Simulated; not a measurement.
# H_O (−1) in a 90-atom cell of La2O3 (P-3m1)

Aim: the structure, spin and electronic states of H_O in La2O3 (P-3m1) with charge −1. The model is a cell of 90 host atoms with 1 O taken out and 1 H put in.

Calculated with an electronic-structure code; plane-wave PAW DFT, PBE; relaxation and single points of a defect supercell at fixed charge in a uniform background.

## Step 1: Starting point

The cell holds 90 atoms: 36 La, 53 O and 1 H. Its edges and angles: a = 11.822 Å, b = 11.822 Å, c = 12.376 Å, α = 90.0°, β = 90.0°, γ = 120.0°. It derives from La2O3 (space group P-3m1). Nearest the centre at fractional (0.667, 0.667, 0.500): H90 at 0.00 Å, La77 at 2.74 Å, La51 at 2.74 Å, La81 at 2.74 Å, La87 at 2.74 Å, La47 at 2.74 Å, La41 at 2.74 Å, O74 at 3.16 Å. The cell carries charge −1.

Screening for the image-charge correction: ε∞ = (4.91, 4.91, 4.84), ε0 = (26.30, 26.30, 27.07), from a response run on this crystal (DFPT, PBEsol) at that run's own cell.

The cell's shortest repeat is 11.8 Å.

The run is spin-polarised, with the moment locked to 2 μB.

## Step 2: Relaxing the atoms, PBE

Random displacements of about 0.05 Å break the site symmetry at the start, so that the relaxation can reach a distorted minimum if there is one. Forces are taken at the zone centre alone. The cell holds 1 electron more than the neutral one, with a uniform background that keeps it neutral on the whole. The moment is locked at 2 μB to get this spin state; other moments, where tried, are runs of their own.

qm1_M2.relax_smeared/input.yaml reads:

```yaml
crystal:
  lattice:
    - [11.82171805, -9.0e-08, 0.0]
    - [-5.91085895, 10.23790819, 0.0]
    - [0.0, 0.0, 12.37571901]
  atoms:
    - { symbol: La, position: [0.22222222, 0.11111111, 0.37631461] }
    - { symbol: La, position: [0.11111111, 0.22222222, 0.12368539] }
    - { symbol: O, position: [0.22222222, 0.11111111, 0.17734386] }
    - { symbol: O, position: [0.11111111, 0.22222222, 0.32265614] }
    - { symbol: O, position: [0.0, 0.0, 0.0] }
    - { symbol: La, position: [0.22222222, 0.11111111, 0.87631461] }
    - { symbol: La, position: [0.11111111, 0.22222222, 0.62368539] }
    - { symbol: O, position: [0.22222222, 0.11111111, 0.67734386] }
    - { symbol: O, position: [0.11111111, 0.22222222, 0.82265614] }
    - { symbol: O, position: [0.0, 0.0, 0.5] }
    - { symbol: La, position: [0.22222222, 0.44444444, 0.37631461] }
    - { symbol: La, position: [0.11111111, 0.55555556, 0.12368539] }
    - { symbol: O, position: [0.22222222, 0.44444444, 0.17734386] }
    - { symbol: O, position: [0.11111111, 0.55555556, 0.32265614] }
    - { symbol: O, position: [0.0, 0.33333333, 0.0] }
    - { symbol: La, position: [0.22222222, 0.44444444, 0.87631461] }
    - { symbol: La, position: [0.11111111, 0.55555556, 0.62368539] }
    - { symbol: O, position: [0.22222222, 0.44444444, 0.67734386] }
    - { symbol: O, position: [0.11111111, 0.55555556, 0.82265614] }
    - { symbol: O, position: [0.0, 0.33333333, 0.5] }
    - { symbol: La, position: [0.22222222, 0.77777778, 0.37631461] }
    - { symbol: La, position: [0.11111111, 0.88888889, 0.12368539] }
    - { symbol: O, position: [0.22222222, 0.77777778, 0.17734386] }
    - { symbol: O, position: [0.11111111, 0.88888889, 0.32265614] }
    - { symbol: O, position: [0.0, 0.66666667, 0.0] }
    - { symbol: La, position: [0.22222222, 0.77777778, 0.87631461] }
    - { symbol: La, position: [0.11111111, 0.88888889, 0.62368539] }
    - { symbol: O, position: [0.22222222, 0.77777778, 0.67734386] }
    - { symbol: O, position: [0.11111111, 0.88888889, 0.82265614] }
    - { symbol: O, position: [0.0, 0.66666667, 0.5] }
    - { symbol: La, position: [0.55555556, 0.11111111, 0.37631461] }
    - { symbol: La, position: [0.44444444, 0.22222222, 0.12368539] }
    - { symbol: O, position: [0.55555556, 0.11111111, 0.17734386] }
    - { symbol: O, position: [0.44444444, 0.22222222, 0.32265614] }
    - { symbol: O, position: [0.33333333, 0.0, 0.0] }
    - { symbol: La, position: [0.55555556, 0.11111111, 0.87631461] }
    - { symbol: La, position: [0.44444444, 0.22222222, 0.62368539] }
    - { symbol: O, position: [0.55555556, 0.11111111, 0.67734386] }
    - { symbol: O, position: [0.44444444, 0.22222222, 0.82265614] }
    - { symbol: O, position: [0.33333333, 0.0, 0.5] }
    - { symbol: La, position: [0.55555556, 0.44444444, 0.37631461] }
    - { symbol: La, position: [0.44444444, 0.55555556, 0.12368539] }
    - { symbol: O, position: [0.55555556, 0.44444444, 0.17734386] }
    - { symbol: O, position: [0.44444444, 0.55555556, 0.32265614] }
    - { symbol: O, position: [0.33333333, 0.33333333, 0.0] }
    - { symbol: La, position: [0.55555556, 0.44444444, 0.87631461] }
    - { symbol: La, position: [0.44444444, 0.55555556, 0.62368539] }
    - { symbol: O, position: [0.55555556, 0.44444444, 0.67734386] }
    - { symbol: O, position: [0.44444444, 0.55555556, 0.82265614] }
    - { symbol: O, position: [0.33333333, 0.33333333, 0.5] }
    - { symbol: La, position: [0.55555556, 0.77777778, 0.37631461] }
    - { symbol: La, position: [0.44444444, 0.88888889, 0.12368539] }
    - { symbol: O, position: [0.55555556, 0.77777778, 0.17734386] }
    - { symbol: O, position: [0.44444444, 0.88888889, 0.32265614] }
    - { symbol: O, position: [0.33333333, 0.66666667, 0.0] }
    - { symbol: La, position: [0.55555556, 0.77777778, 0.87631461] }
    - { symbol: La, position: [0.44444444, 0.88888889, 0.62368539] }
    - { symbol: O, position: [0.55555556, 0.77777778, 0.67734386] }
    - { symbol: O, position: [0.44444444, 0.88888889, 0.82265614] }
    - { symbol: O, position: [0.33333333, 0.66666667, 0.5] }
    - { symbol: La, position: [0.88888889, 0.11111111, 0.37631461] }
    - { symbol: La, position: [0.77777778, 0.22222222, 0.12368539] }
    - { symbol: O, position: [0.88888889, 0.11111111, 0.17734386] }
    - { symbol: O, position: [0.77777778, 0.22222222, 0.32265614] }
    - { symbol: O, position: [0.66666667, 0.0, 0.0] }
    - { symbol: La, position: [0.88888889, 0.11111111, 0.87631461] }
    - { symbol: La, position: [0.77777778, 0.22222222, 0.62368539] }
    - { symbol: O, position: [0.88888889, 0.11111111, 0.67734386] }
    - { symbol: O, position: [0.77777778, 0.22222222, 0.82265614] }
    - { symbol: O, position: [0.66666667, 0.0, 0.5] }
    - { symbol: La, position: [0.88888889, 0.44444444, 0.37631461] }
    - { symbol: La, position: [0.77777778, 0.55555556, 0.12368539] }
    - { symbol: O, position: [0.88888889, 0.44444444, 0.17734386] }
    - { symbol: O, position: [0.77777778, 0.55555556, 0.32265614] }
    - { symbol: O, position: [0.66666667, 0.33333333, 0.0] }
    - { symbol: La, position: [0.88888889, 0.44444444, 0.87631461] }
    - { symbol: La, position: [0.77777778, 0.55555556, 0.62368539] }
    - { symbol: O, position: [0.88888889, 0.44444444, 0.67734386] }
    - { symbol: O, position: [0.77777778, 0.55555556, 0.82265614] }
    - { symbol: O, position: [0.66666667, 0.33333333, 0.5] }
    - { symbol: La, position: [0.88888889, 0.77777778, 0.37631461] }
    - { symbol: La, position: [0.77777778, 0.88888889, 0.12368539] }
    - { symbol: O, position: [0.88888889, 0.77777778, 0.17734386] }
    - { symbol: O, position: [0.77777778, 0.88888889, 0.32265614] }
    - { symbol: O, position: [0.66666667, 0.66666667, 0.0] }
    - { symbol: La, position: [0.88888889, 0.77777778, 0.87631461] }
    - { symbol: La, position: [0.77777778, 0.88888889, 0.62368539] }
    - { symbol: O, position: [0.88888889, 0.77777778, 0.67734386] }
    - { symbol: O, position: [0.77777778, 0.88888889, 0.82265614] }
    - { symbol: H, position: [0.66666667, 0.66666667, 0.5] }
  host:
    repeats: [3, 3, 2]
    atoms:
      - { symbol: La, position: [0.66666667, 0.33333333, 0.75262921] }
      - { symbol: La, position: [0.33333333, 0.66666667, 0.24737079] }
      - { symbol: O, position: [0.66666667, 0.33333333, 0.35468773] }
      - { symbol: O, position: [0.33333333, 0.66666667, 0.64531227] }
      - { symbol: O, position: [0.0, 0.0, 0.0] }
total_charge: -1
basis:
  ecutwfc: 420
  xc_grid: 2
hamiltonian:
  xc: pbe
  pseudopotentials: { kind: paw, paw: { folder: soft_1 } }
kpoints:
  mp_grid: { grid: [1, 1, 1] }
magnetization:
  spin_polarized: true
  initial_magnetization: 2
  spin_locking: { lock_magnetization: hard }
scf:
  occupations: { method: fermi_dirac, width: 0.01 }
  max_iter: 60
output:
  forces: true
  charged_corrections:
    epsilon: [4.91, 4.91, 4.84]
    static_epsilon: [26.3, 26.3, 27.07]
    defect_position: [0.666667, 0.666667, 0.5]
relax:
  f_tol: 0.01
  max_steps: 80
  random_displacement: { amplitude: 0.05, seed: 832 }
checkpoint:
  write: "../qm1_M2.relax_smeared.run"
  compress: false
  write_wavefunctions: true
  write_every: 100000
```

Run with:

```bash
$ dft run input.yaml --threads 4 --pin off --max-ram 11304MiB --backend cpu --events-out ev --progress --plain --runs-dir out
```

Numbers of over 12 decimals in the logs are rounded to 6 here.

Output:

```text
[... repeated set-up lines and file paths are left out, and long positions are rounded to six places ...]
Engine: dft, aarch64-unknown-linux-gnu
Pseudopotentials: kind: paw
Pseudopotential: La, paw, valence charge 11, recommended cutoff 420 eV (normal), soft_1/La.paw
Pseudopotential: O, paw, valence charge 6, recommended cutoff 420 eV (normal), soft_1/O.paw
Pseudopotential: H, paw, valence charge 1, recommended cutoff 420 eV (normal), soft_1/H.paw
Functional definition: PBE
  parameter kappa = 0.804
  parameter beta = 0.066725
  exchange = pbe_x(kappa = kappa, mu = beta*pi^2/3)
  correlation = pbe_c(beta = beta)
Crystal: 90 atoms, lattice volume = 1497.829 Å³
Basis set: ecut = 420 eV, 29333 PW (Γ), exchange–correlation on 160×160×180 points (8 copies of the dense FFT grid, shifted against one another)
Bands: 449, of which v1, the nominal top of the filled ones, is band 358 counted from 1 (357 counted from 0)
Symmetry: 1 space group operations
k-points: 1
Non-local potential: La, projectors of the file, l = 0: 3, l = 1: 2, l = 2: 2, l = 3: 3
Non-local potential: O, projectors of the file, l = 0: 2, l = 1: 2, l = 2: 1
Non-local potential: H, projectors of the file, l = 0: 2, l = 1: 1
PAW form: soft (Blöchl's): semilocal exchange-correlation on the pseudo side does not see the compensation charge
PAW one-centre angular grid: La, 590 points (default); XC on 64 Gauss nodes
PAW one-centre angular grid: O, 110 points (default); XC on 64 Gauss nodes
PAW one-centre angular grid: H, 110 points (default); XC on 64 Gauss nodes
Initial density: superposition of atomic densities (chi_scale 0.1, normalization cell, long waves kept (reshape's long-wave potential 0.32 eV rms))
Starting moments: Σ|m| = 2 μB on 90 of 90 sites
Initial wavefunctions: pseudopotential atomic-orbital guess
Functional: x = pbe(κ = 0.804, μ = 0.219515), c = pbe(β = 0.066725)
SCF iter   1: F=—  HF=-255267.280774 eV  |F-HF|=—  |Δ(HF+E_count)|=         —  Δρ=3.58e-2 (↑3.58e-2 ↓3.34e-2)  dr2=8.46e1  dr2_m=2.13e-1  M=2.000 μB ∫|m|=2.169 μB  β_m=0.30  ethr=3.10e-3  ⟨swp⟩=7.0  Hψ=3470  notcnv=0  defer=104
preconditioner: auto → Resta (q_TF=auto, 2.412 Å⁻¹)  ε∞=5.7  [insulator: Δε(μ)=0.107 eV  Ē_g=11.264 eV  σ=0.010 eV  W_gap=0.99  n_scr=362 (ndim 8)  ℏωp=24.3 eV  f_vac=0.000  D(μ)=1.05/eV (n_scr^D=0)  ε∞_Penn≈5.7]
spin=Collinear: Resta preconditioning applied to the charge; magnetization (m = ρ↑ − ρ↓) channel mixes plain (no charge-response kernel on spin).
SCF iter   2: F=—  HF=-255256.379779 eV  |F-HF|=—  |Δ(HF+E_count)|=    1.09e1  Δρ=1.46e-2 (↑1.46e-2 ↓1.42e-2)  dr2=2.03e1  dr2_m=6.06e-2  M=2.000 μB ∫|m|=2.107 μB  β_m=0.37  ethr=3.10e-3  ⟨swp⟩=4.5  Hψ=1650  notcnv=0  defer=169
SCF iter   3: F=—  HF=-255255.523811 eV  |F-HF|=—  |Δ(HF+E_count)|=   8.56e-1  Δρ=9.17e-3 (↑9.16e-3 ↓9.17e-3)  dr2=8.04e0  dr2_m=1.74e-2  M=2.000 μB ∫|m|=2.062 μB  β_m=0.61  ethr=2.84e-3  ⟨swp⟩=5.5  Hψ=1264  notcnv=0  defer=162
SCF iter   4: F=—  HF=-255255.900520 eV  |F-HF|=—  |Δ(HF+E_count)|=   3.77e-1  Δρ=5.53e-3 (↑5.53e-3 ↓3.31e-3)  dr2=3.64e0  dr2_m=8.30e-2  M=2.000 μB ∫|m|=2.141 μB  β_m=0.64  ethr=1.12e-3  ⟨swp⟩=6.5  Hψ=1511  notcnv=0  defer=164
SCF iter   5: F=—  HF=-255255.701951 eV  |F-HF|=—  |Δ(HF+E_count)|=   1.99e-1  Δρ=2.55e-3 (↑2.55e-3 ↓1.74e-3)  dr2=5.61e-1  dr2_m=1.27e-2  M=2.000 μB ∫|m|=2.101 μB  β_m=0.71  ethr=5.09e-4  ⟨swp⟩=6.0  Hψ=1236  notcnv=0  defer=162
SCF iter   6: F=—  HF=-255255.794972 eV  |F-HF|=—  |Δ(HF+E_count)|=   9.30e-2  Δρ=1.12e-3 (↑1.12e-3 ↓7.93e-4)  dr2=8.52e-2  dr2_m=1.84e-3  M=2.000 μB ∫|m|=2.129 μB  β_m=0.81  ethr=7.83e-5  ⟨swp⟩=9.0  Hψ=1451  notcnv=0  defer=161
SCF iter   7: F=—  HF=-255255.845779 eV  |F-HF|=—  |Δ(HF+E_count)|=   5.08e-2  Δρ=8.77e-4 (↑8.77e-4 ↓5.86e-4)  dr2=6.28e-2  dr2_m=1.13e-3  M=2.000 μB ∫|m|=2.147 μB  β_m=0.82  ethr=1.19e-5  ⟨swp⟩=7.0  Hψ=1828  notcnv=0  defer=158
SCF iter   8: F=—  HF=-255255.852735 eV  |F-HF|=—  |Δ(HF+E_count)|=   6.96e-3  Δρ=4.92e-4 (↑4.92e-4 ↓3.91e-4)  dr2=1.92e-2  dr2_m=3.13e-4  M=2.000 μB ∫|m|=2.146 μB  β_m=0.80  ethr=8.77e-6  ⟨swp⟩=9.0  Hψ=1314  notcnv=0  defer=158
SCF iter   9: F=—  HF=-255255.853422 eV  |F-HF|=—  |Δ(HF+E_count)|=   6.87e-4  Δρ=2.45e-4 (↑2.45e-4 ↓1.94e-4)  dr2=3.66e-3  dr2_m=7.13e-5  M=2.000 μB ∫|m|=2.143 μB  β_m=0.76  ethr=2.68e-6  ⟨swp⟩=7.0  Hψ=1486  notcnv=0  defer=159
SCF iter  10: F=—  HF=-255255.853501 eV  |F-HF|=—  |Δ(HF+E_count)|=   7.92e-5  Δρ=9.62e-5 (↑9.62e-5 ↓5.68e-5)  dr2=4.45e-4  dr2_m=2.05e-5  M=2.000 μB ∫|m|=2.141 μB  β_m=0.88  ethr=5.11e-7  ⟨swp⟩=8.0  Hψ=1376  notcnv=0  defer=158
SCF iter  11: F=—  HF=-255255.854829 eV  |F-HF|=—  |Δ(HF+E_count)|=   1.33e-3  Δρ=8.65e-5 (↑8.65e-5 ↓6.89e-5)  dr2=4.13e-4  dr2_m=6.76e-6  M=2.000 μB ∫|m|=2.141 μB  β_m=0.81  ethr=6.22e-8  ⟨swp⟩=5.0  Hψ=1740  notcnv=0  defer=157
SCF iter  12: F=—  HF=-255255.854813 eV  |F-HF|=—  |Δ(HF+E_count)|=   1.52e-5  Δρ=4.12e-5 (↑4.12e-5 ↓3.18e-5)  dr2=9.03e-5  dr2_m=1.91e-6  M=2.000 μB ∫|m|=2.140 μB  β_m=0.82  ethr=5.77e-8  ⟨swp⟩=3.0  Hψ=1454  notcnv=0  defer=156
SCF iter  13: F=—  HF=-255255.854819 eV  |F-HF|=—  |Δ(HF+E_count)|=   5.34e-6  Δρ=2.04e-5 (↑2.04e-5 ↓1.16e-5)  dr2=2.33e-5  dr2_m=9.54e-7  M=2.000 μB ∫|m|=2.140 μB  β_m=0.90  ethr=1.26e-8  ⟨swp⟩=2.5  Hψ=1443  notcnv=0  defer=156
[...]
relax step  13: F+E_penalty+E_count = -255257.30066403 eV  Δ(F+E_penalty+E_count) = -4.075e-3 eV  max|allowed force component| = 7.480e-2 eV/Å  Δτ_max = 0.0196 Å  (7 SCF iters, dr2 threshold 4.76e-6 eV, accepted)
relax step  14: F+E_penalty+E_count = -255257.30519585 eV  Δ(F+E_penalty+E_count) = -4.532e-3 eV  max|allowed force component| = 2.150e-2 eV/Å  Δτ_max = 0.0106 Å  (6 SCF iters, dr2 threshold 3.51e-6 eV, accepted)
relax step  15: F+E_penalty+E_count = -255257.30602124 eV  Δ(F+E_penalty+E_count) = -8.254e-4 eV  max|allowed force component| = 1.775e-2 eV/Å  Δτ_max = 0.0048 Å  (7 SCF iters, accepted)
relax step  16: F+E_penalty+E_count = -255257.30679627 eV  Δ(F+E_penalty+E_count) = -7.750e-4 eV  max|allowed force component| = 1.047e-2 eV/Å  Δτ_max = 0.0078 Å  (7 SCF iters, accepted)
relax step  17: F+E_penalty+E_count = -255257.30700897 eV  Δ(F+E_penalty+E_count) = -2.127e-4 eV  max|allowed force component| = 1.140e-2 eV/Å  Δτ_max = 0.0029 Å  (6 SCF iters, accepted)
[...]
relax step  18: F+E_penalty+E_count = -255257.30721013 eV  Δ(F+E_penalty+E_count) = -2.012e-4 eV  max|allowed force component| = 6.111e-3 eV/Å  Δτ_max = 0.0031 Å  (6 SCF iters, accepted)
NSCF: frozen V_eff on 1 k-points
the band table was solved once a step of the walk had ended and its energy, with any forces and stress, was formed, with the checks that follow a solve (4833 applications of the Hamiltonian). They found nothing against the state; [...]
SCF converged after 6 iterations
Stability checked in part: among states of this total moment the steps that led to this state did not find it unstable. No probe was made; neither looks for a lower state of another moment (fixed_total_moment; see scf.lower_state_search)
Magnetization: 2.0000 μB (359.0000 up, 357.0000 down)
Absolute magnetization: 2.1296 μB (∫|ρ↑−ρ↓|, with the PAW one-centre terms)
Spin contamination: 0.0035 ħ² per cell (⟨S²⟩ above its minimum at these occupations)
Per-site moments (μB) at R_I (Å): [(0.00625289, 0.956975), (0.0025431, 0.969364), (-0.000401019, 0.969364), [... 87 left out ...]
Free energy (F): -255257.307210 eV
Harris-Foulkes:  -255257.307210 eV  (|F-HF|=8.44e-10)
Internal energy: -255257.307210 eV  (E = F + TS)
E sigma→0 (E₀):  -255257.307210 eV
Fermi energy:    13.020522 (↑ 13.074187, ↓ 11.253536) eV
--- Per-component energies (eV) ---
  E_band       = -368.136248
  E_kinetic    = 15707.745065
  E_local      = -27454.156747  (includes V_loc(G=0)·N_el)
  E_nonlocal   = 5918.026694
  E_hartree    = 10274.064085
  E_xc         = -9017.101490
  E_vxc        = -10163.975304  (∫ρ·V_xc dr)
  E_paw        = -203621.194483  (= ΣΔE_a)
  E_vpaw       = -4923.940965  (= ΣTr[D̂ρ^β])
  E_aug_tail   = 0.039099  (compensation charges beyond the density's cutoff)
  E_ewald      = -47064.729434
  E_smearing   = -0.000000  (= −TS)
  E_closure    = 0.000000  (closes the sum)
  E_deformation_potential = -20.134787  (in the stress; not in F)
  Σ components = -255257.307210   (vs F -255257.307210, Δ=0.00e0)
--- Forces (eV/Å), atoms counted from 1 ---
  atom   1  La    -0.00379751    -0.00105587     0.00303238
  atom   2  La     0.00254852    -0.00484956     0.00145845
  [... 38 atoms left out ...]
  atom  41  La    -0.00043600    -0.00004181    -0.00208418
  [... 5 atoms left out ...]
  atom  47  La     0.00491513     0.00448901     0.00015082
  atom  48  O     -0.00004448    -0.00062033    -0.00042190
  [... 2 atoms left out ...]
  atom  51  La    -0.00238929    -0.00089710    -0.00499796
  [... 6 atoms left out ...]
  atom  58  O     -0.00256194     0.00023161    -0.00103632
  [... 15 atoms left out ...]
  atom  74  O     -0.00032869    -0.00042398    -0.00185789
  [... 2 atoms left out ...]
  atom  77  La    -0.00146392     0.00103940    -0.00301235
  [... 3 atoms left out ...]
  atom  81  La     0.00351024     0.00549665    -0.00016225
  [... 5 atoms left out ...]
  atom  87  La     0.00115205    -0.00052001    -0.00343483
  [... 2 atoms left out ...]
  atom  90  H      0.00032209    -0.00024732     0.00139398
  max |Σ_I F_I| component: 1.60e-5 eV/Å
--- Charged-cell corrections in eV (Makov–Payne, q = -1.000 e, ε = [26.300, 26.300, 27.070]) ---
  F (periodic)     = -255257.307210  (uncorrected; the corrections below are reported, never added to it)
  E_corr1          = +0.067539  (monopole, q²α_M/2ε̄L, of the cell on which ε is isotropic)
  F Makov-Payne    = -255257.239671  (F + E_corr1; no measured alignment; for a localised charge, not one spread in a band: unchecked)
  no potential alignment in this run, which stands beside a crystal: run the host's input off dft write-host-input, and read the two finished runs by dft place-levels (neither reads a slab, a wire or a sheet, whose cell leaves a vacuum)
--- Band table (eV) ---
  k-point 0 ↑: bands = ["-20.4879", "-20.4082", "-20.3797", "-20.3690", [... 441 left out ...] "14.5715", "14.5737", "14.5761", "14.5816"]
  k-point 0 ↓: bands = ["-20.4727", "-20.3919", "-20.3653", "-20.3479", [... 441 left out ...] "14.5842", "14.5889", "14.5903", "14.5957"]
--- Relaxed structure (18 steps of the walk, 17 accepted, 0 SCFs on fresh bases) ---
  F+E_penalty+E_count = -255257.30721013 eV   max|allowed force component| = 6.111e-3 eV/Å
  atoms:
    - { symbol: La, position: [0.219712, 0.111072, 0.375067] }
    - { symbol: La, position: [0.110291, 0.221731, 0.124217] }
    [... 38 atoms left out ...]
    - { symbol: La, position: [0.553763, 0.433575, 0.371885] }
    [... 5 atoms left out ...]
    - { symbol: La, position: [0.441157, 0.553595, 0.627037] }
    - { symbol: O, position: [0.553362, 0.440490, 0.670732] }
    [... 2 atoms left out ...]
    - { symbol: La, position: [0.550640, 0.781737, 0.374213] }
    [... 6 atoms left out ...]
    - { symbol: O, position: [0.553612, 0.779231, 0.669802] }
    [... 15 atoms left out ...]
    - { symbol: O, position: [0.777567, 0.563919, 0.330057] }
    [... 2 atoms left out ...]
    - { symbol: La, position: [0.778846, 0.553493, 0.628131] }
    [... 3 atoms left out ...]
    - { symbol: La, position: [0.898712, 0.783558, 0.373605] }
    [... 5 atoms left out ...]
    - { symbol: La, position: [0.779511, 0.891780, 0.628239] }
    [... 2 atoms left out ...]
    - { symbol: H, position: [0.667789, 0.667276, 0.503504] }
```

Elapsed: 12 min, on 4 threads of Arm Neoverse V1, shared host; peak memory 4.1 GiB.

[end of part 1 of 2]

[Logs are printed without paths, hosts, clocks, repeated set-up lines and the standing remarks that a program may print on its own settings, such as how far it seeks lower states.]

[Hosts, paths, dates, database ids (printed as entryN), source tags and the programs' standing remarks are cut or masked in the printed files.]

[A defect's name tells the site on which it was built; relaxed atoms can leave that site.]

[For some hosts the program warned that the k-mesh of the response run may be too coarse for force constants and the static dielectric constant; such warnings are not shown here.]
